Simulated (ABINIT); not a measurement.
# KF (Pm-3m): G0W0 in ABINIT against the wavefunction cutoff in GW, part 2 of 2

Wanted: the cheapest wavefunction cutoff in GW that holds the gap of KF (Pm-3m).

ABINIT 10.8.3; LDA and many-body steps on it, plane waves. Known limits of the many-body steps: not at the basis limit; coarse k mesh.

So far. Step 2 (Screening, 4×4×4 mesh, 27 bands, screening to 106.1 eV): Local fields lower ε∞ by 9 %. On a Γ-centred mesh this coarse the value itself is usually too large, while a short band sum pulls it down. Step 5 (18 Ha): The gap on the mesh goes from 5.94 eV to 9.95 eV, a correction of +4.01 eV.

## (6) Screening, 4×4×4 mesh, 27 bands, screening to 106.1 eV

This step: RPA screening on LDA, plane waves, norm-conserving pseudopotentials.

Contents of run.abi:

```
acell 3*1.0 Angstrom
rprim 
  3.258955000000 0.000000000000 0.000000000000
  0.000000000000 3.258955000000 0.000000000000
  0.000000000000 0.000000000000 3.258955000000
ntypat 2
znucl 19 9
natom 2
typat 1 2
xred 
  0.000000000000 0.000000000000 0.000000000000
  0.500000000000 0.500000000000 0.500000000000
pp_dirpath "pseudos"
pseudos "K.upf, F.upf"
ecut 36
ngkpt 4 4 4
nshiftk 1
shiftk 0 0 0
kptopt 1
chksymbreak 0
istwfk *1
occopt 1
irdwfk 1
optdriver 3
nband 27
ecuteps 3.9
inclvkb 2
awtr 1
symchi 1
ecutwfn 27
indata_prefix "in"
outdata_prefix "out"
tmpdata_prefix "tmp"
```

Started as:

```sh
OMP_NUM_THREADS=1 mpirun -n 4 abinit run.abi > log
```

The program printed:

```text
.Version 10.8.3 of ABINIT. v10.8.2 released Aug 2026.

 Symmetries : space group Pm -3 m (#221); Bravais cP (primitive cubic)
[... echo of the input left out ...]
== DATASET  1 ==================================================================
-   mpi_nproc: 4, omp_nthreads: 1 (-1 if OMP is not activated)

--- !DatasetInfo
iteration_state: {dtset: 1, }
dimensions: {natom: 2, nkpt: 10, mband: 27, nsppol: 1, nspinor: 1, nspden: 1, mpw: 1596, }
cutoff_energies: {ecut:  27.0, pawecutdg:  -1.0, }
[...]
--------------------------------------------------------------------------------
[... chi0 elements left out ...]
 For q-point:  0.000010 0.000020 0.000030
  dielectric constant =   2.0852
  dielectric constant without local fields =   2.2774

  Average fulfillment of the sum rule on Im[epsilon] for q-point    1 :     31.08  [%]
[... wings left out ...]
  q-point number  2        q = ( 0.250000, 0.000000, 0.000000) [r.l.u.]
--------------------------------------------------------------------------------
[... chi0 elements left out ...]
  Average fulfillment of the sum rule on Im[epsilon] for q-point    2 :     51.37  [%]

 [... 8 further q-points ...]
```

Elapsed: 2.6 s, on 4 MPI ranks of Arm Neoverse V2, shared host; peak memory 0.09 GiB; 10 s of CPU time.

This step gave:

```
ε∞ with local fields, on this mesh, along the program's q direction : 2.085
the same without local fields                                       : 2.277
plasma frequency                                                    : 25.25 eV
plane waves in the screening matrix                                 : 81
```

## (7) 27 Ha

This step: G0W0 on LDA, plane waves, norm-conserving pseudopotentials.

run.abi, as its differences from that of step 6:

```diff
@@ -23,8 +23,17 @@
 irdwfk 1
-optdriver 3
+optdriver 4
 nband 27
+gwcalctyp 0
+ecutsigx 27
+symsigma 1
+nkptgw 2
+kptgw 
+  0.5000000000 0.5000000000 0.0000000000
+  0.0000000000 0.0000000000 0.0000000000
+bdgw 
+  6 10
+  6 11
 ecuteps 3.9
-inclvkb 2
-awtr 1
-symchi 1
+irdscr 1
+ppmodel 1
 ecutwfn 27
```

The program printed:

```text
.Version 10.8.3 of ABINIT. v10.8.2 released Aug 2026.

 Symmetries : space group Pm -3 m (#221); Bravais cP (primitive cubic)
[... echo of the input left out ...]
== DATASET  1 ==================================================================
-   mpi_nproc: 4, omp_nthreads: 1 (-1 if OMP is not activated)

--- !DatasetInfo
iteration_state: {dtset: 1, }
dimensions: {natom: 2, nkpt: 10, mband: 27, nsppol: 1, nspinor: 1, nspden: 1, mpw: 1596, }
cutoff_energies: {ecut:  27.0, pawecutdg:  -1.0, }
[...]
Band     E0 <VxcDFT>   SigX SigC(E0)      Z dSigC/dE  Sig(E)    E-E0       E
[...]
10   8.882 -10.760  -4.750  -2.547   0.891  -0.122  -7.674   3.086  11.968
       11   8.882 -10.760  -4.750  -2.547   0.891  -0.122  -7.674   3.086  11.968

== END DATASET(S) ==============================================================
================================================================================

 -outvars: echo values of variables after computation  --------
           etotal      0.0000000000E+00
            nband          27
             nkpt          10
          spgroup         221
 [... the other variables as echoed above ...]

 Calculation completed.
```

Elapsed: 2.2 s, on 4 MPI ranks; peak memory 0.1 GiB; 8.3 s of CPU time.

Numbers from this step:

* G0W0 gap on the points computed: 10.06 eV
* starting gap on the mesh: 5.937 eV
* k of the valence top: 0.5, 0.5, 0
* k of the conduction bottom: 0, 0, 0
* least direct G0W0 gap on the computed points: 10.12 eV

Against the run before, the gap moves by +0.112 eV.

## (8) Screening, 4×4×4 mesh, 27 bands, screening to 106.1 eV

This step: RPA screening on LDA, plane waves, norm-conserving pseudopotentials.

run.abi, as its differences from that of step 7:

```diff
@@ -23,18 +23,8 @@
 irdwfk 1
-optdriver 4
+optdriver 3
 nband 27
-gwcalctyp 0
-ecutsigx 27
-symsigma 1
-nkptgw 2
-kptgw 
-  0.5000000000 0.5000000000 0.0000000000
-  0.0000000000 0.0000000000 0.0000000000
-bdgw 
-  6 10
-  6 11
 ecuteps 3.9
-irdscr 1
-ppmodel 1
-ecutwfn 27
+inclvkb 2
+awtr 1
+symchi 1
 indata_prefix "in"
```

The program printed:

```text
.Version 10.8.3 of ABINIT. v10.8.2 released Aug 2026.

 Symmetries : space group Pm -3 m (#221); Bravais cP (primitive cubic)
[... echo of the input left out ...]
== DATASET  1 ==================================================================
-   mpi_nproc: 4, omp_nthreads: 1 (-1 if OMP is not activated)

--- !DatasetInfo
iteration_state: {dtset: 1, }
dimensions: {natom: 2, nkpt: 10, mband: 27, nsppol: 1, nspinor: 1, nspden: 1, mpw: 2469, }
cutoff_energies: {ecut:  36.0, pawecutdg:  -1.0, }
[...]
--------------------------------------------------------------------------------
[... chi0 elements left out ...]
 For q-point:  0.000010 0.000020 0.000030
  dielectric constant =   2.0838
  dielectric constant without local fields =   2.2758

  Average fulfillment of the sum rule on Im[epsilon] for q-point    1 :     31.08  [%]
[... wings left out ...]
  q-point number  2        q = ( 0.250000, 0.000000, 0.000000) [r.l.u.]
--------------------------------------------------------------------------------
[... chi0 elements left out ...]
  Average fulfillment of the sum rule on Im[epsilon] for q-point    2 :     51.37  [%]

 [... 8 further q-points ...]
```

Run time: 4 s. Hardware: 4 MPI ranks; peak memory 0.43 GiB.

Numbers from this step:

```yaml
eps_infinity_with_local_fields_on_this_mesh_along_the_program_s_q_direction: 2.084
the_same_without_local_fields: 2.276
plasma_frequency: 25.25 eV
plane_waves_in_the_screening_matrix: 81
```

## (9) 36 Ha

This step: G0W0 on LDA, plane waves, norm-conserving pseudopotentials.

run.abi, as its differences from that of step 8:

```diff
@@ -23,8 +23,17 @@
 irdwfk 1
-optdriver 3
+optdriver 4
 nband 27
+gwcalctyp 0
+ecutsigx 36
+symsigma 1
+nkptgw 2
+kptgw 
+  0.5000000000 0.5000000000 0.0000000000
+  0.0000000000 0.0000000000 0.0000000000
+bdgw 
+  6 10
+  6 11
 ecuteps 3.9
-inclvkb 2
-awtr 1
-symchi 1
+irdscr 1
+ppmodel 1
 indata_prefix "in"
```

The program printed:

```text
.Version 10.8.3 of ABINIT. v10.8.2 released Aug 2026.

 Symmetries : space group Pm -3 m (#221); Bravais cP (primitive cubic)
[... echo of the input left out ...]
== DATASET  1 ==================================================================
-   mpi_nproc: 4, omp_nthreads: 1 (-1 if OMP is not activated)

--- !DatasetInfo
iteration_state: {dtset: 1, }
dimensions: {natom: 2, nkpt: 10, mband: 27, nsppol: 1, nspinor: 1, nspden: 1, mpw: 2469, }
cutoff_energies: {ecut:  36.0, pawecutdg:  -1.0, }
[...]
Band     E0 <VxcDFT>   SigX SigC(E0)      Z dSigC/dE  Sig(E)    E-E0       E
[...]
10   8.882 -10.760  -4.750  -2.547   0.891  -0.122  -7.674   3.085  11.968
       11   8.882 -10.760  -4.750  -2.547   0.891  -0.122  -7.674   3.085  11.968

== END DATASET(S) ==============================================================
================================================================================

 -outvars: echo values of variables after computation  --------
           etotal      0.0000000000E+00
            nband          27
             nkpt          10
          spgroup         221
 [... the other variables as echoed above ...]

 Calculation completed.
```

Run time: 2.5 s. Hardware: 4 MPI ranks; peak memory 0.13 GiB.

Numbers from this step:

- G0W0 gap on the points computed: 10.09 eV
- starting gap on the mesh: 5.937 eV
- k of the valence top: 0.5, 0.5, 0
- k of the conduction bottom: 0, 0, 0
- least direct G0W0 gap on the computed points: 10.15 eV

Against the run before, the gap moves by +0.030 eV.

## (10) Side by side

Times are wall times on 4 MPI ranks of Arm Neoverse V2, shared host, good to a factor of about two. A run's time includes the screening step that it read.

| run | mesh | bands | screening cutoff (eV) | DFT gap (eV) | gap on the mesh (eV) | direct (eV) | ε∞ used | time |
| --- | --- | --- | --- | --- | --- | --- | --- | --- |
| 10.8 Ha | 4×4×4 | 27 | 106.1 | 5.937 | 9.636 | 9.703 | 2.18 | 4.2 s |
| 18 Ha | 4×4×4 | 27 | 106.1 | 5.937 | 9.950 | 10.014 | 2.10 | 4.9 s |
| 27 Ha | 4×4×4 | 27 | 106.1 | 5.937 | 10.062 | 10.122 | 2.09 | 4.8 s |
| 36 Ha | 4×4×4 | 27 | 106.1 | 5.937 | 10.092 | 10.151 | 2.08 | 6.5 s |

## (11) Outcome

```json
{
  "10.8 Ha": "9.636 eV",
  "18 Ha": "9.950 eV",
  "27 Ha": "10.062 eV",
  "36 Ha": "10.092 eV",
  "known limits": "not at the basis limit; coarse k mesh"
}
```

In words: The setting moved: wavefunction cutoff in GW. From 10.8 Ha to 36 Ha the gap moves by +0.46 eV. The last step still moves it by +0.030 eV. Bands and screening cutoff are coupled, so a series along one setting does not show full convergence. The exchange cutoff follows the wavefunction cutoff here. Bands and cutoff are finite, so the gap is not at the basis limit. The miss can reach some tenths of an eV and take either sign; the mesh is an error of its own. In the G0W0 runs levels were corrected at 2 k points alone, so a gap called «on the mesh» is the least over those, and an edge elsewhere would be missed. The 4×4×4 mesh is coarse for this cell, which bears on the long-range parts of exchange and screening.

[Paths, hosts, dates, memory and timing lines, banners, echoed tables and standing remarks are left out of the program output.]

[Logs are printed without paths, hosts, clocks, repeated set-up lines and the standing remarks that a program may print on its own settings, such as how far it seeks lower states.]

[Runs of the session that timed out or met a known fault of the program may be left out.]

[Hosts, paths, dates, database ids (printed as entryN), source tags and the programs' standing remarks are cut or masked in the printed files.]

[G0W0 gaps are taken among the corrected bands and points alone; a level outside them can change the order at an edge.]

[Where the unnamed code stands beside ABINIT at settings called matched, ABINIT's density can come from a denser mesh and the files from another edition; pairs whose starting gaps differed by over 0.03 eV were left out, so agreement reads better than it is.]
